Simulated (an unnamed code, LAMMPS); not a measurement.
**Glassy 76SiO2-9BaO-7SrO-4Li2O-4ZrO2 (mol %) (128 atoms): a single point**

Wanted: forces, charges and levels of glassy 76SiO2-9BaO-7SrO-4Li2O-4ZrO2 (mol %) (128 atoms).

Method: Kohn-Sham DFT, LDA, PAW (set soft_2), plane waves, in the unnamed code.

## Step 1: Starting point

The cell holds 128 atoms: 34 Si, 4 Ba, 3 Sr, 4 Li, 2 Zr and 81 O. Cell: a = 12.045 Å, b = 12.045 Å, c = 12.045 Å, α = 90.0°, β = 90.0°, γ = 90.0°. 128 atoms (34 Si, 4 Ba, 3 Sr, 4 Li, 2 Zr, 81 O) placed at random at 2.87 g/cm³, melted at 4000 K for 10 ps at fixed volume with the Morse and Coulomb pair potential with partial charges (Pedone, Malavasi, Menziani, Cormack and Segre, J. Phys. Chem. B 110, 11780 (2006)). Quenched from 4000 K to 300 K at 1000 K/ps and fixed volume, held 10 ps at zero pressure, then minimised at fixed cell.

What the set-up can't give: The quench rate of 1000 K/ps far exceeds what a furnace or splat quench reaches, so expect more defects and frozen-in strain than in a real sample. The starting topology of bonds comes from the classical model, and needn't be the one that DFT or experiment would give. Only the Γ point is sampled, in a cell whose shortest periodic width is 12 Å. The levels lack spin–orbit coupling, which is large for the heavy elements here.

## Step 2: The classical run that made the cell

A classical potential supplies the starting structure, since it reaches far longer times than DFT.

This step: classical MD, Morse and Coulomb pair potential with partial charges (Pedone, Malavasi, Menziani, Cormack and Segre, J. Phys. Chem. B 110, 11780 (2006)) (LAMMPS 22 Jul 2025 - Update 4).

Input file in.lmp:

```
# melt-quench of Si34Ba4Sr3Li4Zr2O81
units metal
atom_style charge
boundary p p p
region box block 0 12.3779 0 12.3779 0 12.3779
create_box 6 box
mass 1 28.0850   # Si
mass 2 137.3270   # Ba
mass 3 87.6200   # Sr
mass 4 6.9400   # Li
mass 5 91.2240   # Zr
mass 6 15.9990   # O
create_atoms 1 random 34 82850 NULL overlap 1.5 maxtry 2000
create_atoms 2 random 4 82857 NULL overlap 1.5 maxtry 2000
create_atoms 3 random 3 82864 NULL overlap 1.5 maxtry 2000
create_atoms 4 random 4 82871 NULL overlap 1.5 maxtry 2000
create_atoms 5 random 2 82878 NULL overlap 1.5 maxtry 2000
create_atoms 6 random 81 82885 NULL overlap 1.5 maxtry 2000
pair_style hybrid/overlay pedone 5.5 coul/long 8.0
pair_coeff * * coul/long
pair_coeff 1 6 pedone 0.340554 2.006700 2.100000 1   # Si-O
pair_coeff 2 6 pedone 0.065011 1.547596 3.393410 5   # Ba-O
pair_coeff 3 6 pedone 0.019623 1.886000 3.328330 3   # Sr-O
pair_coeff 4 6 pedone 0.001114 3.429506 2.681360 1   # Li-O
pair_coeff 5 6 pedone 0.206237 2.479675 2.436997 1   # Zr-O
pair_coeff 6 6 pedone 0.042395 1.379316 3.618701 22   # O-O
set type 1 charge 2.4
set type 2 charge 1.2
set type 3 charge 1.2
set type 4 charge 0.6
set type 5 charge 2.4
set type 6 charge -1.2
kspace_style pppm 1.0e-4
neigh_modify delay 0 every 1 check yes
# [... 22 lines left out ...]
thermo 1666
fix md all npt temp 300 300 0.2 iso 0 0 2
run 5000 post no
unfix md
thermo 100
min_style cg
minimize 0 1e-3 2000 20000
write_dump all custom glass.dump id type xs ys zs modify sort id
```

Command:

```console
> lmp -in in.lmp -log none -nocite
```

The log of the run:

```text
LAMMPS (22 Jul 2025 - Update 4)
Created orthogonal box = (0 0 0) to (12.3779 12.3779 12.3779)
Created 34 atoms
Created 4 atoms
Created 3 atoms
Created 4 atoms
Created 2 atoms
Created 81 atoms
PPPM initialization ...
  G vector (1/distance) = 0.39108419
  grid = 15 15 15
  estimated relative force accuracy = 3.8137951e-05
   Step          Time           Temp          PotEng         Press         Density
         0   0              0             -2.1031627      610383.43      2.8660166
       100   0.2            0             -15.650934     -26279.676      2.8660166
       106   0.212          0             -15.662794     -27430.489      2.8660166
Minimization stats:
  Stopping criterion = energy tolerance
  Energy initial, next-to-last, final =
     -2.10316266032099  -15.6618515444853  -15.6627943341551
  Force two-norm initial, final = 365.64084 2.1271722
  Iterations, force evaluations = 106 132
   Step          Time           Temp          PotEng         Press         Density
         0   0              4000          -15.662794      9552.886       2.8660166
       500   1              1862.4304     -15.45253      -14144.675      2.8660166
      1000   2              1814.924      -15.443619     -10000.194      2.8660166
[... 3 lines left out ...]
      1666   3.332          4257.4357     -15.054521      35834.945      2.8660166
      2499   4.998          4140.4474     -15.145673      15535.519      2.8660166
      3332   6.664          3885.4511     -15.095293      21096.174      2.8660166
      4165   8.33           4690.4672     -15.004685      29074.197      2.8660166
      4998   9.996          4036.9809     -15.070639      18038.705      2.8660166
[... 2 lines left out ...]
   Step          Time           Temp          PotEng         Press         Density
[... 12 lines left out ...]
   Step          Time           Temp          PotEng         Press         Density
[... 3 lines left out ...]
     11662   23.324         322.64088     -15.740554      10523.48       3.0991837
     12850   25.7           280.20494     -15.73533       211.63271      3.1105703
   Step          Time           Temp          PotEng         Press         Density
     12850   25.7           280.20494     -15.735333      208.8323       3.1105703
     12869   25.738         280.20494     -15.779402      3878.0478      3.1105703
Minimization stats:
  Stopping criterion = linesearch alpha is zero
  Energy initial, next-to-last, final =
     -15.7353329032055  -15.7794018099153  -15.7794018099153
  Force two-norm initial, final = 16.778104 0.50978287
  Iterations, force evaluations = 19 71
```

## Step 3: Plane-wave single point

One self-consistent run at the given positions yields energy and forces.

Input file input.yaml:

```yaml
crystal:
  lattice:
    - [12.04462, 0.0, 0.0]
    - [0.0, 12.04462, 0.0]
    - [0.0, 0.0, 12.04462]
  atoms:
    - { symbol: Si, position: [0.77485, 0.15128, 0.32006] }
    - { symbol: Si, position: [0.86902, 0.07821, 0.67936] }
    - { symbol: Si, position: [0.43684, 0.13207, 0.29908] }
    - { symbol: Si, position: [0.00414, 0.88259, 0.75288] }
    - { symbol: Si, position: [0.62398, 0.35581, 0.6638] }
    - { symbol: Si, position: [0.66518, 0.73579, 0.03682] }
    - { symbol: Si, position: [0.46666, 0.87486, 0.33187] }
    - { symbol: Si, position: [0.28106, 0.10832, 0.62091] }
    - { symbol: Si, position: [0.68218, 0.3986, 0.24749] }
    - { symbol: Si, position: [0.8387, 0.38387, 0.0481] }
    - { symbol: Si, position: [0.3282, 0.01719, 0.95404] }
    - { symbol: Si, position: [0.48788, 0.34275, 0.46019] }
    - { symbol: Si, position: [0.67808, 0.73735, 0.29111] }
    - { symbol: Si, position: [0.99797, 0.99672, 0.98887] }
    - { symbol: Si, position: [0.51446, 0.3376, 0.87406] }
    - { symbol: Si, position: [0.14962, 0.90895, 0.54458] }
    - { symbol: Si, position: [0.89783, 0.81947, 0.41156] }
    - { symbol: Si, position: [0.07029, 0.64548, 0.7706] }
    - { symbol: Si, position: [0.81546, 0.4897, 0.59096] }
    - { symbol: Si, position: [0.47757, 0.56236, 0.96784] }
    - { symbol: Si, position: [0.00381, 0.10444, 0.45884] }
    - { symbol: Si, position: [0.8948, 0.47941, 0.82178] }
    - { symbol: Si, position: [0.79357, 0.12208, 0.06322] }
    - { symbol: Si, position: [0.57019, 0.93001, 0.91289] }
    - { symbol: Si, position: [0.5321, 0.14127, 0.04511] }
    - { symbol: Si, position: [0.23008, 0.22348, 0.40144] }
    - { symbol: Si, position: [0.07078, 0.47942, 0.56465] }
    - { symbol: Si, position: [0.27548, 0.50295, 0.41233] }
    - { symbol: Si, position: [0.32518, 0.74339, 0.51989] }
    - { symbol: Si, position: [0.71916, 0.99299, 0.49834] }
    - { symbol: Si, position: [0.06517, 0.90397, 0.21754] }
    - { symbol: Si, position: [0.29865, 0.84087, 0.13141] }
    [... 90 atom lines left out ...]
    - { symbol: O, position: [0.30491, 0.15579, 0.308] }
    - { symbol: O, position: [0.72131, 0.2698, 0.29502] }
    - { symbol: O, position: [0.0535, 0.98038, 0.48126] }
    - { symbol: O, position: [0.39809, 0.83595, 0.22041] }
    - { symbol: O, position: [0.95525, 0.74661, 0.49785] }
    - { symbol: O, position: [0.96464, 0.13936, 0.58831] }
kpoints:
  mp_grid: { grid: [1, 1, 1] }
hamiltonian:
  xc: lda
scf:
  occupations: { method: fermi_dirac, width: 0.05 }
output:
  forces: true
  stress: true
  populations: true
  dos:
    method: { smearing: { sigma: 0.08 } }
    de: 0.1
    projected: { site_lists: { Ba: [Ba], Li: [Li], O: [O], Si: [Si], Sr: [Sr] } }
  eigenvalues: true
  write_density: true
  write_potential: true
  volumetric_format: npy
```

Command:

```console
> dft run input.yaml --threads 8 --pin off --max-ram 15872MiB --backend cpu --events-out ev --progress --plain --runs-dir out
```

The log of the run:

```text
Engine: dft, aarch64-unknown-linux-gnu
Pseudopotentials: kind: paw
Pseudopotential: Si, paw, valence charge 4, recommended cutoff 420 eV (normal), Si.paw
Pseudopotential: Ba, paw, valence charge 10, recommended cutoff 420 eV (normal), Ba.paw
Pseudopotential: Sr, paw, valence charge 10, recommended cutoff 420 eV (normal), Sr.paw
Pseudopotential: Li, paw, valence charge 3, recommended cutoff 420 eV (normal), Li.paw
Pseudopotential: Zr, paw, valence charge 12, recommended cutoff 420 eV (normal), Zr.paw
Pseudopotential: O, paw, valence charge 6, recommended cutoff 420 eV (normal), O.paw
[... 3 lines on functional and potentials left out ...]
Crystal: 128 atoms, lattice volume = 1747.348 Å³
Basis set: ecut = 420 eV, 34265 PW (Γ)
Bands: 492, of which v1, the nominal top of the filled ones, is band 364 counted from 1 (363 counted from 0)
Symmetry: 1 space group operations
Space group: P1 (ITA 1), of the structure as read, at distance tolerance 1.2e-4 Å
k-points: 1
[... 18 lines on functional and potentials left out ...]
Initial density: superposition of atomic densities (neutral atoms: chi_scale 0, normalization atom), corrected by the library's trained network
Initial wavefunctions: pseudopotential atomic-orbital guess
Functional: x = slater, c = lda
SCF iter   1: F=—  HF=-108232.208015 eV  |F-HF|=—  |Δ(HF+E_count)|=         —  Δρ=1.37e-2  dr2=3.06e0  ethr=1.77e-3  ⟨swp⟩=6.0  Hψ=2343  notcnv=0  defer=112
preconditioner: auto → Resta (q_TF=auto, 2.358 Å⁻¹)  ε∞=3.5  [insulator: Δε(μ)=2.362 eV  Ē_g=14.813 eV  σ=0.050 eV  W_gap=1.00  n_scr=388 (ndim 8)  ℏωp=23.3 eV  f_vac=0.129  D(μ)=0.00/eV (n_scr^D=0)  ε∞_Penn≈3.5]
SCF iter   2: F=—  HF=-108231.372687 eV  |F-HF|=—  |Δ(HF+E_count)|=   8.35e-1  Δρ=4.02e-3  dr2=1.43e-1  ethr=4.20e-4  ⟨swp⟩=2.0  Hψ=816  notcnv=0  defer=121
SCF iter   3: F=—  HF=-108231.335920 eV  |F-HF|=—  |Δ(HF+E_count)|=   3.68e-2  Δρ=1.77e-3  dr2=4.56e-2  ethr=1.96e-5  ⟨swp⟩=2.0  Hψ=739  notcnv=0  defer=121
SCF iter   4: F=—  HF=-108231.327693 eV  |F-HF|=—  |Δ(HF+E_count)|=   8.23e-3  Δρ=1.18e-3  dr2=2.21e-2  ethr=6.27e-6  ⟨swp⟩=2.0  Hψ=659  notcnv=0  defer=121
SCF iter   5: F=—  HF=-108231.321885 eV  |F-HF|=—  |Δ(HF+E_count)|=   5.81e-3  Δρ=2.16e-4  dr2=1.31e-3  ethr=3.04e-6  ⟨swp⟩=2.0  Hψ=653  notcnv=0  defer=121
SCF iter   6: F=—  HF=-108231.321815 eV  |F-HF|=—  |Δ(HF+E_count)|=   6.96e-5  Δρ=1.19e-4  dr2=2.34e-4  ethr=1.80e-7  ⟨swp⟩=2.0  Hψ=615  notcnv=0  defer=121
SCF iter   7: F=—  HF=-108231.321801 eV  |F-HF|=—  |Δ(HF+E_count)|=   1.43e-5  Δρ=2.68e-5  dr2=1.65e-5  ethr=3.22e-8  ⟨swp⟩=2.0  Hψ=675  notcnv=0  defer=121
SCF iter   8: F=—  HF=-108231.326017 eV  |F-HF|=—  |Δ(HF+E_count)|=   4.22e-3  Δρ=9.93e-6  dr2=1.99e-6  ethr=2.27e-9  ⟨swp⟩=2.0  Hψ=778  notcnv=0  defer=121
SCF iter   9: F=—  HF=-108231.326017 eV  |F-HF|=—  |Δ(HF+E_count)|=   5.68e-7  Δρ=6.07e-6  dr2=5.81e-7  ethr=2.73e-10  ⟨swp⟩=2.0  Hψ=716  notcnv=0  defer=121
SCF iter  10: F=-108231.326017 eV  HF=-108231.326017 eV  |F-HF|=1.03e-8  |Δ(HF+E_count)|=   2.50e-8  Δρ=1.43e-6  dr2=5.04e-8  ethr=1.37e-11  ⟨swp⟩=21.0  Hψ=5019  notcnv=0
SCF 1 converged in 10 iterations: F = -108231.326017 eV  dr2 = 5.04e-8
  greatest PAW one-centre occupation: 1.000 electrons in one spin orbital (limit 2), on the Li atom at site 42 (counted from 0), in its partial waves of l = 0
SCF converged after 10 iterations
Free energy (F): -108231.326017 eV
Harris-Foulkes:  -108231.326017 eV  (|F-HF|=1.03e-8)
Internal energy: -108231.326017 eV  (E = F + TS)
E sigma→0 (E₀):  -108231.326017 eV
Fermi energy:    5.959124 eV
--- Per-component energies (eV) ---
  E_band       = -3574.353726
  E_kinetic    = 18054.665220
  E_local      = -48676.790069  (includes V_loc(G=0)·N_el)
  E_nonlocal   = 5805.833204
  E_hartree    = 17799.932605
  E_xc         = -9332.692736
  E_vxc        = -10689.169869  (∫ρ·V_xc dr)
  E_paw        = -62322.211076  (= ΣΔE_a)
  E_vpaw       = -3668.975366  (= ΣTr[D̂ρ^β])
  E_aug_tail   = 0.211228  (compensation charges beyond the density's cutoff)
  E_ewald      = -29573.745549
  E_core_change = 13.471155  (= ΣΔE_core)
  E_smearing   = -0.000000  (= −TS)
  E_closure    = -0.000000  (closes the sum)
  Σ components = -108231.326017   (vs F -108231.326017, Δ=0.00e0)
--- Forces (eV/Å), atoms counted from 1 ---
  atom   1  Si     0.60961861     0.85883505    -0.46724162
  atom   2  Si     2.29380905    -0.05362331    -1.72198381
  atom   3  Si    -0.66153950     0.87817849     0.34230777
  atom   4  Si     0.33047359     1.73460286    -0.66785446
  atom   5  Si    -0.49010228     1.79900717    -0.05424813
  atom   6  Si    -0.85553553     0.91364348    -1.20947875
  atom   7  Si    -0.46179918    -0.51971140    -1.34354537
  atom   8  Si    -1.32482508     0.09632879    -1.32519525
  atom   9  Si     1.20025045    -1.04206455    -0.42584090
  atom  10  Si     0.35701860    -0.87855459     1.74705156
  atom  11  Si     0.60733641    -1.25402957     2.04900297
  atom  12  Si     0.39786956     1.25327637     0.22277789
  atom  13  Si    -0.48015836     0.55465147     0.72018944
  atom  14  Si     0.97157793     0.65195445     1.38332821
[...]
atom 127  O      0.92577806    -1.51387795     0.65418333
  atom 128  O     -0.24333904    -0.12560162    -0.34913677
  max |Σ_I F_I| component: 2.22e-4 eV/Å
--- Stress (GPa, compression-positive) ---
       -1.955667      -0.252830       0.412155
       -0.252830      -1.480887      -0.178626
        0.412155      -0.178626      -1.661880
  P = ⅓ Tr σ = -1.6995 GPa (-16.995 kbar)
--- Band table (eV) ---
  k-point 0: bands = ["-44.2739", "-43.4551", "-39.5834", "-38.6319", [... 476 levels ...], "13.1312", "13.1368", "13.1817", "13.2140", "13.2338", "13.2451", "13.2632", "13.2995", "13.3138", "13.3433", "13.3651", "13.3876"]
--- Löwdin populations: 128 sites ---
  site symbol       q [e]
     0     Si      2.3004
     1     Si      2.3009
     2     Si      2.2826
[...]
127      O      6.7425
  spilling = 0.013461 (of n_electrons = 728.000000)
```

The job ended after 20 s (8 threads of Arm Neoverse V2, shared host; peak memory 2.6 GiB; 2.6 min of CPU time).

In the SCF lines HF is the Harris–Foulkes energy and dr2 the Hartree energy of the density residual, in eV; the loop may stop once dr2 is under the threshold and the program's other checks hold. Hψ counts applications of the Hamiltonian.

The run gave:

- free energy: -108231.3260 eV
- free energy per atom: -845.5572 eV/atom
- SCF cycles: 10
- pressure: -1.699 GPa
- r.m.s. force component: 0.8976 eV/Å
- longest force: 2.893 eV/Å
- Fermi energy: 5.959 eV
- gap (highest filled to lowest empty level): 2.455 eV
- spilling of the projection: 0.01346

Length of the force by element:

```
element  coordination  atoms  mean length of the force (eV/Å)  spread  least   most
     Ba           all      4                             1.20   0.464  0.708   1.94
     Li           all      4                            0.685   0.169  0.405  0.827
      O           all     81                             1.35   0.637  0.425   2.89
     Si           all     34                             1.73   0.552  0.726   2.87
     Sr           all      3                             1.05   0.275  0.787   1.43
     Zr           all      2                             1.27   0.863  0.407   2.13
```

Löwdin charges by element (they lack the spilled electrons, 0.077 e an atom on average):

```
element  coordination  atoms  mean charge (e)  spread  least    most
     Ba           all      4             1.84  0.0144   1.82    1.86
     Li           all      4            0.772  0.0186  0.751   0.802
      O           all     81           -0.819  0.0825  -1.03  -0.705
     Si           all     34             1.68  0.0437   1.60    1.76
     Sr           all      3             1.79  0.0107   1.78    1.81
     Zr           all      2             1.51  0.0087   1.51    1.52
```

Density of states as counts of states in windows of 1 eV (from the Fermi level), total and the larger projections:

```
from (eV)  to (eV)  total   O p  Si p
      -14      -13   10.2   0.3   0.1
      -13      -12   12.4   2.9   0.3
      -12      -11   14.5   9.6   0.9
      -11      -10   16.0  11.0   1.5
      -10       -9   25.5  18.4   3.6
       -9       -8   36.9  28.0   6.9
       -8       -7   27.1  20.6   4.0
       -7       -6   55.2  45.1   4.7
       -6       -5   79.2  69.2   4.1
       -5       -4   83.7  76.3   2.6
       -4       -3   80.6  75.5   1.7
       -3       -2   48.4  45.9   0.8
       -2       -1   15.1  14.2   0.4
       -1        1    0.0   0.0   0.0
        1        2    6.5   0.5   0.2
        2        3   16.1   1.3   0.8
        3        4   28.6   1.9   3.5
        4        5   44.9   2.9   8.8
```

The curve was stored every 0.10 eV, coarse against its broadening of 0.08 eV, so these counts are rough.

Between -26 and -14 eV lie 185 more states.

The stored curve holds about 690 of the 728 electrons; the rest, give or take the few that broadening carries across the Fermi level, lie in deeper levels below its range.

Not all projections were asked for or kept, so they needn't add up to the total.

The levels nearest the highest filled one (over half full), pooled over k-points and spins:

```
level less the highest filled one (eV)  occupation
                                -0.417           2
                                -0.385           2
                                -0.149           2
                               -0.0509           2
                               -0.0312           2
                                     0           2
                                  2.45           0
                                  3.10           0
                                  3.21           0
                                  3.27           0
                                  3.37           0
                                  3.47           0
```

Electrostatic potential energy in the ac plane at fractional y = 0.240, with atoms of Si and Ba and Li and Zr and O within 0.2 Å of it. With pseudopotentials it is smooth inside the atoms' cores, unlike the true potential.

Ten even steps from '0' (-38 eV) to '9' (11 eV), each cell a mean:
```
9986100278999996101799999999999999
9997422578999998535899999999999999
9984137888999999888899999999999999
9985248987678999888899999999999999
6567789974248999999867999999999998
1003789985468999999866899999999985
0000589998899999999988999999999972
0002689999999999999888899999999974
6557899999999999999888899999999987
8889999999999999986789999999999999
9999999997789999986799999999999999
9999999984369999999999999999999999
9999987656689998889999999999999999
9997772001689997568999999999999999
9998861000689971016999999999999999
8889886335889982027999986678899998
6567888888999888789999951158899887
1124789999998888999999973478998863
0002689999988888999999999999998741
0013789999888889999999999999999852
4456899999988889999999999999999886
8888886799999999988899999998558998
9998864589999999888899999984004999
9987422579999998424899999996116999
```
Columns run along a (12.0 Å; values clipped at the 3rd and 97th percentile), rows up along c (12.0 Å). Atoms in or near the plane, at fractional coordinates: Si at (0.23, 0.40), Ba at (0.03, 0.21), Li at (0.30, 0.80), Zr at (0.04, 0.72), O at (0.85, 0.04), O at (0.51, 0.97), O at (0.48, 0.37).

(Part 1 of 2 ends here.)

[Logs are printed without paths, hosts, clocks, repeated set-up lines and the standing remarks that a program may print on its own settings, such as how far it seeks lower states.]

[Hosts, paths, dates, database ids (printed as entryN), source tags and the programs' standing remarks are cut or masked in the printed files.]
